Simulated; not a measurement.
**Charge state +1 of V_H (site 2) in BeH2 (Ibam)**

Aim: the structure, spin and electronic states of V_H (site 2) in BeH2 (Ibam) with charge +1. The model is a cell of 72 host atoms with 1 H taken out.

Calculated with an electronic-structure code; plane-wave PAW DFT, PBEsol; relaxation and single points of a defect supercell at fixed charge in a uniform background.

## (1) The starting structure

The cell holds 71 atoms: 24 Be and 47 H. Its edges and angles: a = 11.555 Å, b = 8.530 Å, c = 9.625 Å, α = 78.8°, β = 46.4°, γ = 54.8°. It derives from BeH2 (space group Ibam). Nearest the centre at fractional (0.539, 0.461, 0.280): Be23 at 1.44 Å, Be14 at 1.44 Å, H69 at 2.33 Å, H65 at 2.33 Å, H41 at 2.34 Å, H43 at 2.34 Å, H35 at 2.38 Å, H59 at 2.38 Å. The cell carries charge +1.

Screening for the image-charge correction: ε∞ = (3.63, 3.74, 3.59), ε0 = (4.37, 5.16, 5.26), from a response run on this crystal (DFPT, PBEsol) at that run's own cell.

The cell's shortest repeat is 8.0 Å.

## (2) Geometry, PBEsol

Each atom starts 0.05 Å or so off its site in a random direction: a symmetric start keeps its symmetry, and would miss off-centre moves and Jahn–Teller distortions. Forces are taken at one point at (¼, ¼, ¼). The cell holds 1 electron fewer than the neutral one, with a uniform background that keeps it neutral on the whole.

Contents of qp1.relax/input.yaml:

```yaml
crystal:
  lattice:
    - [0.0, 8.75735955, 7.53777216]
    - [3.99332615, 0.0, 7.53777216]
    - [3.99332615, 8.75735955, 0.0]
  atoms:
    - { symbol: Be, position: [0.125, 0.625, 0.375] }
    - { symbol: Be, position: [0.375, 0.875, 0.625] }
    - { symbol: Be, position: [0.625, 0.125, 0.875] }
    - { symbol: Be, position: [0.875, 0.375, 0.125] }
    - { symbol: Be, position: [0.125, 0.625, 0.875] }
    - { symbol: Be, position: [0.375, 0.875, 0.125] }
    - { symbol: Be, position: [0.625, 0.125, 0.375] }
    - { symbol: Be, position: [0.875, 0.375, 0.625] }
    - { symbol: Be, position: [0.02468412, 0.47531588, 0.64340939] }
    - { symbol: Be, position: [0.27468412, 0.72531588, 0.89340939] }
    - { symbol: Be, position: [0.52468412, 0.97531588, 0.14340939] }
    - { symbol: Be, position: [0.77468412, 0.22531588, 0.39340939] }
    - { symbol: Be, position: [0.14340939, 0.35659061, 0.02468412] }
    - { symbol: Be, position: [0.39340939, 0.60659061, 0.27468412] }
    - { symbol: Be, position: [0.64340939, 0.85659061, 0.52468412] }
    - { symbol: Be, position: [0.89340939, 0.10659061, 0.77468412] }
    - { symbol: Be, position: [0.10659061, 0.89340939, 0.22531588] }
    - { symbol: Be, position: [0.35659061, 0.14340939, 0.47531588] }
    - { symbol: Be, position: [0.60659061, 0.39340939, 0.72531588] }
    - { symbol: Be, position: [0.85659061, 0.64340939, 0.97531588] }
    - { symbol: Be, position: [0.22531588, 0.77468412, 0.60659061] }
    - { symbol: Be, position: [0.47531588, 0.02468412, 0.85659061] }
    - { symbol: Be, position: [0.72531588, 0.27468412, 0.10659061] }
    - { symbol: Be, position: [0.97531588, 0.52468412, 0.35659061] }
    - { symbol: H, position: [0.16190418, 0.99209117, 0.24854513] }
    - { symbol: H, position: [0.41190418, 0.24209117, 0.49854513] }
    - { symbol: H, position: [0.66190418, 0.49209117, 0.74854513] }
    - { symbol: H, position: [0.91190418, 0.74209117, 0.99854513] }
    - { symbol: H, position: [0.00790883, 0.83809582, 0.40254049] }
    - { symbol: H, position: [0.25790883, 0.08809582, 0.65254049] }
    - { symbol: H, position: [0.50790883, 0.33809582, 0.90254049] }
    - { symbol: H, position: [0.75790883, 0.58809582, 0.15254049] }
    - { symbol: H, position: [0.24854513, 0.59745951, 0.66190418] }
    - { symbol: H, position: [0.49854513, 0.84745951, 0.91190418] }
    - { symbol: H, position: [0.74854513, 0.09745951, 0.16190418] }
    - { symbol: H, position: [0.99854513, 0.34745951, 0.41190418] }
    - { symbol: H, position: [0.09745951, 0.74854513, 0.99209117] }
    - { symbol: H, position: [0.34745951, 0.99854513, 0.24209117] }
    - { symbol: H, position: [0.59745951, 0.24854513, 0.49209117] }
    - { symbol: H, position: [0.84745951, 0.49854513, 0.74209117] }
    - { symbol: H, position: [0.21958051, 0.78041949, 0.46069034] }
    - { symbol: H, position: [0.46958051, 0.03041949, 0.71069034] }
    - { symbol: H, position: [0.71958051, 0.28041949, 0.96069034] }
    - { symbol: H, position: [0.96958051, 0.53041949, 0.21069034] }
    - { symbol: H, position: [0.21069034, 0.28930966, 0.46958051] }
    - { symbol: H, position: [0.46069034, 0.53930966, 0.71958051] }
    - { symbol: H, position: [0.71069034, 0.78930966, 0.96958051] }
    - { symbol: H, position: [0.96069034, 0.03930966, 0.21958051] }
    - { symbol: H, position: [0.03041949, 0.46958051, 0.78930966] }
    - { symbol: H, position: [0.28041949, 0.71958051, 0.03930966] }
    - { symbol: H, position: [0.53041949, 0.96958051, 0.28930966] }
    - { symbol: H, position: [0.78041949, 0.21958051, 0.53930966] }
    - { symbol: H, position: [0.03930966, 0.96069034, 0.78041949] }
    - { symbol: H, position: [0.28930966, 0.21069034, 0.03041949] }
    - { symbol: H, position: [0.78930966, 0.71069034, 0.53041949] }
    - { symbol: H, position: [0.15254049, 0.50145487, 0.25790883] }
    - { symbol: H, position: [0.40254049, 0.75145487, 0.50790883] }
    - { symbol: H, position: [0.65254049, 0.00145487, 0.75790883] }
    - { symbol: H, position: [0.90254049, 0.25145487, 0.00790883] }
    - { symbol: H, position: [0.00145487, 0.65254049, 0.58809582] }
    - { symbol: H, position: [0.25145487, 0.90254049, 0.83809582] }
    - { symbol: H, position: [0.50145487, 0.15254049, 0.08809582] }
    - { symbol: H, position: [0.75145487, 0.40254049, 0.33809582] }
    - { symbol: H, position: [0.24209117, 0.41190418, 0.84745951] }
    - { symbol: H, position: [0.49209117, 0.66190418, 0.09745951] }
    - { symbol: H, position: [0.74209117, 0.91190418, 0.34745951] }
    - { symbol: H, position: [0.99209117, 0.16190418, 0.59745951] }
    - { symbol: H, position: [0.08809582, 0.25790883, 0.00145487] }
    - { symbol: H, position: [0.33809582, 0.50790883, 0.25145487] }
    - { symbol: H, position: [0.58809582, 0.75790883, 0.50145487] }
    - { symbol: H, position: [0.83809582, 0.00790883, 0.75145487] }
  host:
    repeats: [1, 1, 1]
    atoms:
      - { symbol: Be, position: [0.125, 0.625, 0.375] }
      - { symbol: Be, position: [0.375, 0.875, 0.625] }
      # ... 70 more atoms of the perfect host
total_charge: 1
basis:
  ecutwfc: 420
  xc_grid: 2
hamiltonian:
  xc: pbesol
kpoints:
  mp_grid: { grid: [1, 1, 1], shift: [0.25, 0.25, 0.25] }
scf:
  occupations: { method: fixed }
  max_iter: 100
output:
  forces: true
  charged_corrections:
    epsilon: [3.63, 3.74, 3.59]
    static_epsilon: [4.37, 5.16, 5.26]
    defect_position: [0.53931, 0.46069, 0.280419]
relax:
  f_tol: 0.02
  max_steps: 80
  random_displacement: { amplitude: 0.05, seed: 4776 }
checkpoint:
  write: "../qp1.relax.run"
  compress: false
  write_wavefunctions: true
  write_every: 100000
```

The run is started by

```console
> dft run input.yaml --threads 4 --pin off --max-ram 7536MiB --backend cpu --events-out ev --progress --plain --runs-dir out
```

Numbers of over 12 decimals in the logs are rounded to 6 here.

Output:

```text
[... repeated set-up lines and file paths are left out, and long positions are rounded to six places ...]
Engine: dft, aarch64-unknown-linux-gnu
Pseudopotentials: kind: paw
Pseudopotential: Be, paw, valence charge 2, recommended cutoff 420 eV (normal), Be.paw
Pseudopotential: H, paw, valence charge 1, recommended cutoff 420 eV (normal), H.paw
Functional definition: PBEsol
  exchange = pbesol_x
  correlation = pbesol_c
Crystal: 71 atoms, lattice volume = 527.207 Å³
Basis set: ecut = 420 eV, 10305 PW (Γ), exchange–correlation on 160×120×144 points (8 copies of the dense FFT grid, shifted against one another)
Bands: 118, of which v1, the nominal top of the filled ones, is band 47 counted from 1 (46 counted from 0)
Symmetry: 1 space group operations
k-points: 1
Non-local potential: Be, projectors of the file, l = 0: 2, l = 1: 2, l = 2: 1
Non-local potential: H, projectors of the file, l = 0: 2, l = 1: 1
PAW form: soft (Blöchl's): semilocal exchange-correlation on the pseudo side does not see the compensation charge
PAW frozen core: Be, regenerated for the run's functional, and the local potential with it (the file was generated under x = pbe(κ = 0.804, μ = 0.219515), c = pbe(β = 0.066725))
PAW one-centre angular grid: Be, 110 points (default); XC on 64 Gauss nodes
PAW one-centre angular grid: H, 110 points (default); XC on 64 Gauss nodes
Initial density: superposition of atomic densities (neutral atoms scaled as one to the charged cell's electrons: chi_scale 0, normalization atom), corrected by the library's trained network
Initial wavefunctions: pseudopotential atomic-orbital guess
Functional: x = pbesol(κ = 0.804, μ = 0.123457), c = pbesol(β = 0.046)
SCF iter   1: F=—  HF=-2904.796774 eV  |F-HF|=—  |Δ(HF+E_count)|=         —  Δρ=9.73e-3  dr2=1.20e0  ethr=1.77e-3  ⟨swp⟩=5.0  Hψ=491  notcnv=0  defer=69
preconditioner: auto → Resta (q_TF=auto, 2.047 Å⁻¹)  ε∞=2.7  [insulator: Δε(μ)=2.139 eV  Ē_g=12.043 eV  n_scr=78 (ndim 8)  ℏωp=15.7 eV  f_vac=0.000  ε∞_Penn≈2.7]
SCF iter   2: F=—  HF=-2904.502581 eV  |F-HF|=—  |Δ(HF+E_count)|=   2.94e-1  Δρ=5.20e-3  dr2=2.25e-1  ethr=1.28e-3  ⟨swp⟩=2.0  Hψ=131  notcnv=0  defer=66
SCF iter   3: F=—  HF=-2904.452385 eV  |F-HF|=—  |Δ(HF+E_count)|=   5.02e-2  Δρ=1.10e-3  dr2=8.37e-3  ethr=2.40e-4  ⟨swp⟩=4.0  Hψ=101  notcnv=0  defer=69
SCF iter   4: F=—  HF=-2904.453278 eV  |F-HF|=—  |Δ(HF+E_count)|=   8.93e-4  Δρ=1.76e-4  dr2=2.27e-4  ethr=8.90e-6  ⟨swp⟩=3.0  Hψ=160  notcnv=0  defer=69
SCF iter   5: F=—  HF=-2904.453435 eV  |F-HF|=—  |Δ(HF+E_count)|=   1.57e-4  Δρ=3.85e-5  dr2=1.30e-5  ethr=2.42e-7  ⟨swp⟩=2.0  Hψ=100  notcnv=0  defer=69
SCF iter   6: F=-2904.453443 eV  HF=-2904.453443 eV  |F-HF|=4.54e-7  |Δ(HF+E_count)|=   7.44e-6  Δρ=8.66e-6  dr2=5.41e-7  ethr=1.06e-8  ⟨swp⟩=3.0  Hψ=216  notcnv=0
SCF 1 converged in 6 iterations: F = -2904.453443 eV  dr2 = 5.41e-7
  greatest PAW one-centre occupation: 0.388 electrons in one spin orbital (limit 2), on the Be atom at site 5 (counted from 0), in its partial waves of l = 0
relax step   1: F+E_penalty+E_count = -2904.45344299 eV  Δ(F+E_penalty+E_count) = +0.000e0 eV  max|allowed force component| = 2.386e0 eV/Å  Δτ_max = 0.0000 Å  (6 SCF iters, dr2 threshold 1.00e-5 eV, accepted)
[... the SCF cycles and remarks between the steps are left out from here to the last step ...]
relax step   2: F+E_penalty+E_count = -2905.86635075 eV  Δ(F+E_penalty+E_count) = -1.413e0 eV  max|allowed force component| = 1.459e0 eV/Å  Δτ_max = 0.1948 Å  (5 SCF iters, dr2 threshold 1.00e-4 eV, accepted)
relax step   3: F+E_penalty+E_count = -2906.55565138 eV  Δ(F+E_penalty+E_count) = -6.893e-1 eV  max|allowed force component| = 8.613e-1 eV/Å  Δτ_max = 0.1948 Å  (6 SCF iters, dr2 threshold 1.00e-4 eV, accepted)
relax step   4: F+E_penalty+E_count = -2906.86373303 eV  Δ(F+E_penalty+E_count) = -3.081e-1 eV  max|allowed force component| = 5.764e-1 eV/Å  Δτ_max = 0.1948 Å  (6 SCF iters, dr2 threshold 1.00e-4 eV, accepted)
relax step   5: F+E_penalty+E_count = -2907.06121066 eV  Δ(F+E_penalty+E_count) = -1.975e-1 eV  max|allowed force component| = 2.301e-1 eV/Å  Δτ_max = 0.1977 Å  (6 SCF iters, dr2 threshold 1.00e-4 eV, accepted)
relax step   6: F+E_penalty+E_count = -2907.13777851 eV  Δ(F+E_penalty+E_count) = -7.657e-2 eV  max|allowed force component| = 1.741e-1 eV/Å  Δτ_max = 0.1624 Å  (6 SCF iters, dr2 threshold 8.43e-6 eV, accepted)
relax step   7: F+E_penalty+E_count = -2907.15184944 eV  Δ(F+E_penalty+E_count) = -1.407e-2 eV  max|allowed force component| = 1.332e-1 eV/Å  Δτ_max = 0.0453 Å  (5 SCF iters, dr2 threshold 4.83e-6 eV, accepted)
relax step   8: F+E_penalty+E_count = -2907.14494147 eV  Δ(F+E_penalty+E_count) = +6.908e-3 eV  max|allowed force component| = 1.225e-1 eV/Å  Δτ_max = 0.1365 Å  (5 SCF iters, dr2 threshold 1.02e-5 eV, rejected (line search))
relax step   9: F+E_penalty+E_count = -2907.16166470 eV  Δ(F+E_penalty+E_count) = -9.815e-3 eV  max|allowed force component| = 6.109e-2 eV/Å  Δτ_max = 0.0665 Å  (6 SCF iters, accepted)
relax step  10: F+E_penalty+E_count = -2907.17317883 eV  Δ(F+E_penalty+E_count) = -1.151e-2 eV  max|allowed force component| = 1.360e-1 eV/Å  Δτ_max = 0.0974 Å  (5 SCF iters, dr2 threshold 7.85e-7 eV, accepted)
relax step  11: F+E_penalty+E_count = -2907.19868341 eV  Δ(F+E_penalty+E_count) = -2.550e-2 eV  max|allowed force component| = 2.238e-1 eV/Å  Δτ_max = 0.1431 Å  (5 SCF iters, dr2 threshold 3.89e-6 eV, accepted)
relax step  12: F+E_penalty+E_count = -2907.22776677 eV  Δ(F+E_penalty+E_count) = -2.908e-2 eV  max|allowed force component| = 1.812e-1 eV/Å  Δτ_max = 0.1940 Å  (4 SCF iters, dr2 threshold 5.01e-5 eV, accepted)
relax step  13: F+E_penalty+E_count = -2907.27344455 eV  Δ(F+E_penalty+E_count) = -4.568e-2 eV  max|allowed force component| = 3.610e-2 eV/Å  Δτ_max = 0.1381 Å  (5 SCF iters, dr2 threshold 2.15e-5 eV, accepted)
relax step  14: F+E_penalty+E_count = -2907.28117811 eV  Δ(F+E_penalty+E_count) = -7.734e-3 eV  max|allowed force component| = 5.261e-2 eV/Å  Δτ_max = 0.0812 Å  (6 SCF iters, accepted)
relax step  15: F+E_penalty+E_count = -2907.28414725 eV  Δ(F+E_penalty+E_count) = -2.969e-3 eV  max|allowed force component| = 2.813e-2 eV/Å  Δτ_max = 0.0356 Å  (5 SCF iters, accepted)
relax step  16: F+E_penalty+E_count = -2907.28532527 eV  Δ(F+E_penalty+E_count) = -1.178e-3 eV  max|allowed force component| = 8.336e-3 eV/Å  Δτ_max = 0.0229 Å  (5 SCF iters, accepted)
SCF iter   1: F=—  HF=-2907.287636 eV  |F-HF|=—  |Δ(HF+E_count)|=         —  Δρ=1.60e-3  dr2=7.73e-3  ethr=8.20e-5  ⟨swp⟩=5.0  Hψ=273  notcnv=0  defer=69
SCF iter   2: F=—  HF=-2907.286214 eV  |F-HF|=—  |Δ(HF+E_count)|=   1.42e-3  Δρ=8.39e-4  dr2=2.20e-3  ethr=8.23e-6  ⟨swp⟩=1.0  Hψ=126  notcnv=0  defer=69
SCF iter   3: F=—  HF=-2907.285651 eV  |F-HF|=—  |Δ(HF+E_count)|=   5.63e-4  Δρ=2.51e-5  dr2=1.58e-6  ethr=2.34e-6  ⟨swp⟩=2.0  Hψ=100  notcnv=0  defer=65
SCF iter   4: F=—  HF=-2907.285689 eV  |F-HF|=—  |Δ(HF+E_count)|=   3.80e-5  Δρ=6.42e-6  dr2=1.53e-7  ethr=1.06e-10  ⟨swp⟩=4.0  Hψ=263  notcnv=0
SCF iter   5: F=-2907.285690 eV  HF=-2907.285690 eV  |F-HF|=3.26e-9  |Δ(HF+E_count)|=   2.04e-7  Δρ=6.60e-7  dr2=3.04e-9  ethr=1.06e-10  ⟨swp⟩=3.0  Hψ=216  notcnv=0
SCF 17 converged in 5 iterations: F = -2907.285690 eV  dr2 = 3.04e-9
relax step  17: F+E_penalty+E_count = -2907.28568961 eV  Δ(F+E_penalty+E_count) = -3.643e-4 eV  max|allowed force component| = 4.968e-3 eV/Å  Δτ_max = 0.0219 Å  (5 SCF iters, accepted)
NSCF: frozen V_eff on 1 k-points
the band table was solved once a step of the walk had ended and its energy, with any forces and stress, was formed, with the checks that follow a solve (768 applications of the Hamiltonian). They found nothing against the state; [...]
SCF converged after 5 iterations
Free energy (F): -2907.285690 eV
Harris-Foulkes:  -2907.285690 eV  (|F-HF|=3.26e-9)
Internal energy: -2907.285690 eV  (E = F + TS)
E sigma→0 (E₀):  -2907.285690 eV
Fermi energy:    -1.216985 eV
--- Per-component energies (eV) ---
  E_band       = -334.619896
  E_kinetic    = 1111.001798
  E_local      = -1054.030869  (includes V_loc(G=0)·N_el)
  E_nonlocal   = 182.933701
  E_hartree    = 250.847889
  E_xc         = -865.207514
  E_vxc        = -1012.746728  (∫ρ·V_xc dr)
  E_paw        = -1397.622462  (= ΣΔE_a)
  E_vpaw       = -63.413262  (= ΣTr[D̂ρ^β])
  E_aug_tail   = -0.060381  (compensation charges beyond the density's cutoff)
  E_ewald      = -1135.376604
  E_core_change = 0.228752  (= ΣΔE_core)
  E_smearing   = -0.000000  (= −TS)
  E_closure    = -0.000000  (closes the sum)
  E_deformation_potential = 9.030537  (in the stress; not in F)
  Σ components = -2907.285690   (vs F -2907.285690, Δ=0.00e0)
--- Forces (eV/Å), atoms counted from 1 ---
  atom   1  Be     0.00174064    -0.00168837     0.00183755
  atom   2  Be     0.00051103     0.00089562    -0.00110452
  [... 11 atoms left out ...]
  atom  14  Be     0.00255881     0.00315984     0.00019652
  [... 8 atoms left out ...]
  atom  23  Be    -0.00008176     0.00314241     0.00021623
  [... 9 atoms left out ...]
  atom  33  H      0.00116878    -0.00251341     0.00355007
  [... 1 atom left out ...]
  atom  35  H      0.00006469    -0.00355404    -0.00053255
  [... 5 atoms left out ...]
  atom  41  H     -0.00496826    -0.00103026    -0.00172027
  [... 1 atom left out ...]
  atom  43  H      0.00196910    -0.00152052    -0.00044825
  [... 13 atoms left out ...]
  atom  57  H      0.00105488    -0.00029373    -0.00239153
  [... 1 atom left out ...]
  atom  59  H     -0.00038776     0.00330972    -0.00108073
  [... 5 atoms left out ...]
  atom  65  H      0.00023518     0.00021486     0.00037440
  [... 3 atoms left out ...]
  atom  69  H      0.00043687    -0.00097514     0.00080919
  [... 2 atoms left out ...]
  max |Σ_I F_I| component: 9.37e-6 eV/Å
--- Charged-cell corrections in eV (Makov–Payne, q = +1.000 e, ε = [4.370, 5.160, 5.260]) ---
  F (periodic)     = -2907.285690  (uncorrected; the corrections below are reported, never added to it)
  E_corr1          = +0.519439  (monopole, q²α_M/2ε̄L, of the cell on which ε is isotropic)
  F Makov-Payne    = -2906.766251  (F + E_corr1; no measured alignment; for a localised charge, not one spread in a band: unchecked)
  no potential alignment in this run, which stands beside a crystal: run the host's input off dft write-host-input, and read the two finished runs by dft place-levels (neither reads a slab, a wire or a sheet, whose cell leaves a vacuum)
--- Band table (eV) ---
  k-point 0: bands = ["-8.0635", "-7.1717", "-6.8019", "-6.7607", [... 110 left out ...] "12.2012", "12.3290", "12.4083", "12.5180"]
--- Relaxed structure (17 steps of the walk, 16 accepted, 0 SCFs on fresh bases) ---
  F+E_penalty+E_count = -2907.28568961 eV   max|allowed force component| = 4.968e-3 eV/Å
  atoms:
    - { symbol: Be, position: [0.144176, 0.578019, 0.380231] }
    - { symbol: Be, position: [0.375718, 0.878636, 0.624068] }
    [... 11 atoms left out ...]
    - { symbol: Be, position: [0.283630, 0.700551, 0.313929] }
    [... 8 atoms left out ...]
    - { symbol: Be, position: [0.830415, 0.167627, 0.020563] }
    [... 9 atoms left out ...]
    - { symbol: H, position: [0.231530, 0.609732, 0.671890] }
    [... 1 atom left out ...]
    - { symbol: H, position: [0.756512, 0.075494, 0.160275] }
    [... 5 atoms left out ...]
    - { symbol: H, position: [0.184047, 0.822176, 0.495471] }
    [... 1 atom left out ...]
    - { symbol: H, position: [0.718743, 0.278557, 0.969305] }
    [... 13 atoms left out ...]
    - { symbol: H, position: [0.389639, 0.765744, 0.513488] }
    [... 1 atom left out ...]
    - { symbol: H, position: [0.924862, 0.240640, -0.009566] }
    [... 5 atoms left out ...]
    - { symbol: H, position: [0.451936, 0.685881, 0.125499] }
    [... 3 atoms left out ...]
    - { symbol: H, position: [0.340647, 0.499179, 0.292654] }
    [... 2 atoms left out ...]
```

Wall time 40 s (4 threads of Arm Neoverse V1, shared host); peak memory 0.74 GiB; 2.4 min of CPU time.

Relaxation path:

```tsv
step	energy less that of the first step (eV)	largest force component (eV/Å)
1	0.0000	2.3859
2	-1.4129	1.4592
3	-2.1022	0.8613
4	-2.4103	0.5764
5	-2.6078	0.2301
6	-2.6843	0.1741
7	-2.6984	0.1332
8	-2.6915	0.1225
9	-2.7082	0.0611
10	-2.7197	0.1360
11	-2.7452	0.2238
12	-2.7743	0.1812
13	-2.8200	0.0361
14	-2.8277	0.0526
15	-2.8307	0.0281
16	-2.8319	0.0083
17	-2.8322	0.0050
```

Relaxation step 8 was tried and not accepted.

The atoms that moved most (Å, from the sites as typed, ahead of the random displacement, the mean shift of all atoms taken out):

```tsv
atom	dx	dy	dz	length
Be14	0.535	-0.618	-0.119	0.827
Be23	-0.768	0.166	-0.015	0.786
H29	-0.284	0.433	0.317	0.607
H69	0.133	0.382	-0.047	0.408
Be1	-0.163	0.213	-0.210	0.341
H48	-0.001	0.117	-0.311	0.332
H25	0.020	-0.238	0.215	0.321
H41	0.309	-0.007	0.047	0.313
```

The largest force component ends at 0.0050 eV/Å, within the tolerance of 0.02 eV/Å. The energy fell by 2.83 eV, counted from the randomly displaced start.

Neighbours of the ideal centre at the end:

```tsv
atom	distance (Å)
H69	2.041
Be23	2.225
Be14	2.234
H43	2.283
H65	2.379
H35	2.529
H59	2.531
H57	2.554
H33	2.574
H39	2.585
H41	2.610
```

[end of part 1 of 2]

[Logs are printed without paths, hosts, clocks, repeated set-up lines and the standing remarks that a program may print on its own settings, such as how far it seeks lower states.]

[Hosts, paths, dates, database ids (printed as entryN), source tags and the programs' standing remarks are cut or masked in the printed files.]

[A defect's name tells the site on which it was built; relaxed atoms can leave that site.]

[For some hosts the program warned that the k-mesh of the response run may be too coarse for force constants and the static dielectric constant; such warnings are not shown here.]
